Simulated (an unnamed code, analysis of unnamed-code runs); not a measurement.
# Substitutional N in diamond: charge-transition level, PBE, part 2 of 2

How near does this set-up come to the measured charge-transition level? Subject: substitutional N in diamond. Set-up: PBE, 64-site cell, measured lattice, 420 eV, k: the single point 1/4 1/4 1/4 then 2x2x2 shifted 0.5 0.5 0.5, started with the impurity moved along one bond. The model is a cell of 64 host atoms with 1 C taken out and 1 N put in. The level is the Fermi energy at which two charge states have equal formation energy, after a correction for the images of the charge. The measured lattice removes the functional's error in the volume.

unnamed code; PBE, 64-site cell, measured lattice, 420 eV, k: the single point 1/4 1/4 1/4 then 2x2x2 shifted 0.5 0.5 0.5, started with the impurity moved along one bond.

So far: The structure; Relaxation, charge +1.

### Step 3. Single point, charge +1

The relaxed structure is kept, and the final numbers are taken at the final level and k-points.

This step: plane-wave PAW DFT, PBE; single point of a defect supercell.

point0/input.yaml

```yaml
crystal:
  lattice:
    - [7.13348, 0.0, 0.0]
    - [0.0, 7.13348, 0.0]
    - [0.0, 0.0, 7.13348]
  atoms:
    - { symbol: C, position: [-0.000127315, -0.000208712, 0.249792461] }
    - { symbol: C, position: [-0.00011438, 0.249323984, 0.000277093] }
    - { symbol: C, position: [0.249411335, -0.0002053, 0.00027002] }
    - { symbol: C, position: [0.248625535, 0.248553401, 0.249014033] }
    - { symbol: C, position: [0.125253872, 0.125177421, 0.376392474] }
    - { symbol: C, position: [0.125260939, 0.375945229, 0.125642917] }
    - { symbol: C, position: [0.376028287, 0.125175292, 0.125652843] }
    - { symbol: "N", position: [0.374939844, 0.374877394, 0.375344904] }
    - { symbol: C, position: [-0.000194736, -0.000281662, 0.750367607] }
    - { symbol: C, position: [-0.000318426, 0.249865282, 0.500260886] }
    - { symbol: C, position: [0.249947687, -0.000396642, 0.50026702] }
    - { symbol: C, position: [0.249923562, 0.24983285, 0.750594496] }
    - { symbol: C, position: [0.125003535, 0.124909605, 0.875478632] }
    - { symbol: C, position: [0.125377688, 0.374196217, 0.625364179] }
    - { symbol: C, position: [0.374280234, 0.12530429, 0.625344302] }
    - { symbol: C, position: [0.375163889, 0.375063687, 0.875543894] }
    - { symbol: C, position: [-0.000328196, 0.499796335, 0.25034551] }
    - { symbol: C, position: [-0.000200296, 0.749878108, 0.000200104] }
    - { symbol: C, position: [0.249938317, 0.49978552, 5.6987e-05] }
    - { symbol: C, position: [0.249916678, 0.750133475, 0.250315034] }
    - { symbol: C, position: [0.125388984, 0.624895904, 0.374678428] }
    - { symbol: C, position: [0.124996219, 0.874994936, 0.125380805] }
    - { symbol: C, position: [0.374267035, 0.624874265, 0.125784611] }
    - { symbol: C, position: [0.375170535, 0.875102063, 0.375558713] }
    - { symbol: C, position: [7.1773e-05, 0.50024446, 0.750254785] }
    - { symbol: C, position: [8.4162e-05, 0.749798376, 0.500721653] }
    - { symbol: C, position: [0.249050268, 0.501109479, 0.501581012] }
    - { symbol: C, position: [0.249517078, 0.749796507, 0.750270505] }
    - { symbol: C, position: [0.125071578, 0.625170152, 0.875544558] }
    - { symbol: C, position: [0.125070096, 0.875079472, 0.625655031] }
    - { symbol: C, position: [0.376177349, 0.624969725, 0.62544615] }
[... 27 lines left out ...]
    - { symbol: C, position: [0.750333075, 0.499940431, 0.500412971] }
    - { symbol: C, position: [0.750078831, 0.749994353, 0.750479052] }
    - { symbol: C, position: [0.625344509, 0.62525877, 0.87568026] }
    - { symbol: C, position: [0.625345343, 0.875181684, 0.625739591] }
    - { symbol: C, position: [0.875264363, 0.625269567, 0.62573309] }
    - { symbol: C, position: [0.875146096, 0.875056065, 0.875547783] }
  host:
    repeats: [2, 2, 2]
    atoms:
      - { symbol: C, position: [0.0, 0.0, 0.5] }
      - { symbol: C, position: [0.0, 0.5, 0.0] }
      # ... 6 more atoms of the perfect host
total_charge: 1
basis:
  ecutwfc: 420
  xc_grid: 2
hamiltonian:
  xc: pbe
kpoints:
  mp_grid: { grid: [2, 2, 2], shift: [0.5, 0.5, 0.5] }
scf:
  occupations: { method: fermi_dirac, width: 0.01 }
  max_iter: 120
output:
  forces: true
  charged_corrections:
    epsilon: 5.84
    static_epsilon: 5.84
    defect_position: [0.375, 0.375, 0.375]
  eigenvalues: true
checkpoint:
  read: "../relax0.run"
  write: "../point0.run"
  compress: false
  write_wavefunctions: true
  write_every: 100000
```

Run with:

```sh
> dft run input.yaml --threads 2 --pin off --max-ram 3768MiB --backend cpu --events-out ev --progress --plain --runs-dir out
```

Numbers of over 12 decimals in the logs are rounded to 6 here.

The log of the run:

```text
[...]
Crystal: 64 atoms, lattice volume = 362.998 Å³
Basis set: ecut = 420 eV, 7123 PW (Γ), exchange–correlation on 96×96×96 points (8 copies of the dense FFT grid, shifted against one another)
Bands: 192, of which v1, the nominal top of the filled ones, is band 128 counted from 1 (127 counted from 0)
Symmetry: 1 space group operations
[...]
k-points: 4 of 8 (time reversal used)
[...]
Stability of the state it starts from, as read at its close in the unpolarized treatment: not read negative (Ritz values of 1 − χ₀K, real part plus size of imaginary part, from 1.1 to 1.5, by its mixing steps under no symmetry)
[...]
iter 1 solved again at ethr=6.92e-6 eV; its pass at ethr=3.10e-3 eV (dr2=1.77e-2 eV) is discarded
[...]
[... 1 atom left out ...]
  atom   4  C      0.04249233     0.04056261     0.04210790
  [... 1 atom left out ...]
  atom   6  C     -0.05799564    -0.06773665    -0.05440430
  atom   7  C     -0.06893301    -0.05610280    -0.05717903
  atom   8  N      0.02864785     0.02528349     0.02813350
  [... 12 atoms left out ...]
  atom  21  C     -0.05542114    -0.05758327    -0.06408273
  [... 1 atom left out ...]
  atom  23  C     -0.06353023    -0.05525799    -0.05583556
  [... 3 atoms left out ...]
  atom  27  C     -0.01848853     0.03047700     0.03213362
  [... 10 atoms left out ...]
  atom  38  C     -0.05444614    -0.06229919    -0.05459622
  [... 3 atoms left out ...]
  atom  42  C      0.02890249    -0.01438147     0.02920122
  [... 6 atoms left out ...]
  atom  49  C      0.03550870     0.03459566    -0.01553102
  [... 15 atoms left out ...]
  max |Σ_I F_I| component: 5.08e-6 eV/Å
--- Charged-cell corrections in eV (Makov–Payne, q = +1.000 e, ε = 5.840) ---
[...]
E_corr1          = +0.490357  (monopole, q²α_M/2εL)
[...]
--- Band table (eV) ---
[...]
[... further k-points left out ...]
[key lines of the parts left out:]
SCF converged after 6 iterations
Free energy (F): -16197.516154 eV
Fermi energy:    15.040135 eV
```

Run time: 15 s. Hardware: 2 threads of Intel Xeon Platinum 8375C at 2.90GHz (Ice Lake), shared host; peak memory 1 GiB.

Numbers from this step:

| Item | Value |
| --- | --- |
| free energy | -16197.5162 eV |

The other runs of this kind differ in structure, charge or spin alone:

```
                    run    outcome  energy less the first (eV)  moment (μB)  time
single point, charge +1  converged                      0.0000         0.00  15 s
 single point, charge 0  converged                     16.6173         1.00  18 s
```

### Step 4. Charge-transition levels

A charged cell feels its images and has its own zero of potential; this step corrects both and places the level between the host's band edges.

This step: place-levels on PBE runs: charge-transition levels with image-charge correction and potential alignment at the atomic sites.

levels.yaml

```yaml
host:
  run: host.point.run
states: [point0.run, point1.run]
geometry_from:
  point0.run: relax0.run
  point1.run: relax1.run
  host.point.run: host.relax.run
```

Run with:

```sh
> dft place-levels levels.yaml -- --threads 2 --pin off --max-ram 3768MiB
```

The log of the run:

```text
(+1/0) 2.821 eV above the valence edge, 1.266 eV under the conduction edge
  edges by pbe, gap 4.087 eV; the host is sampled to repeats of 20.18 Å
  the defect's cells are sampled to repeats of 20.18 Å, like sampling
  charge +1: -16197.0851 eV with its correction of +0.431 eV, at epsilon 5.84, aligned at sites: -0.0593 eV, mean over 35 atomic sites at or beyond 3.57 Å from the host's site at [0.3751, 0.3751, 0.3751] by the defect at [0.3750, 0.3750, 0.3750], with [...]
  charge 0: +0.000 eV for its dipole among its images, +0.006 omitted
  of states[0] (point0.run): how wide its charge is, is not read beside other atoms or cores, and a band state would take no correction. [...]
```

Elapsed: 0.14 s, on 2 threads.

Read from the output:

* gap: 4.087 eV

### Step 5. Outcome

```
static dielectric constant used                   : 5.8
band gap of the host                              : 4.09 eV
(plus 1/0) level below the conduction-band bottom : 1.27 eV
time of the whole chain                           : 98 s on 2 threads
```

(+1/0) level below the conduction-band bottom: computed 1.27 eV, measured 1.7 eV; 0.43 eV shallower than the measurement. The level is counted in a gap of 4.09 eV, and the correction is screened by a dielectric constant of 5.8 from a linear-response run on the host (PBE). Levels hang on the band edges, which semilocal functionals place too close together. Limits: the periodic copies of the defect are only 7.1 Å apart.

[Logs are printed without paths, hosts, clocks, repeated set-up lines and the standing remarks that a program may print on its own settings, such as how far it seeks lower states.]

[Hosts, paths, dates, database ids (printed as entryN), source tags and the programs' standing remarks are cut or masked in the printed files.]

[For some hosts the program warned that the k-mesh of the response run may be too coarse for force constants and the static dielectric constant; such warnings are not shown here.]
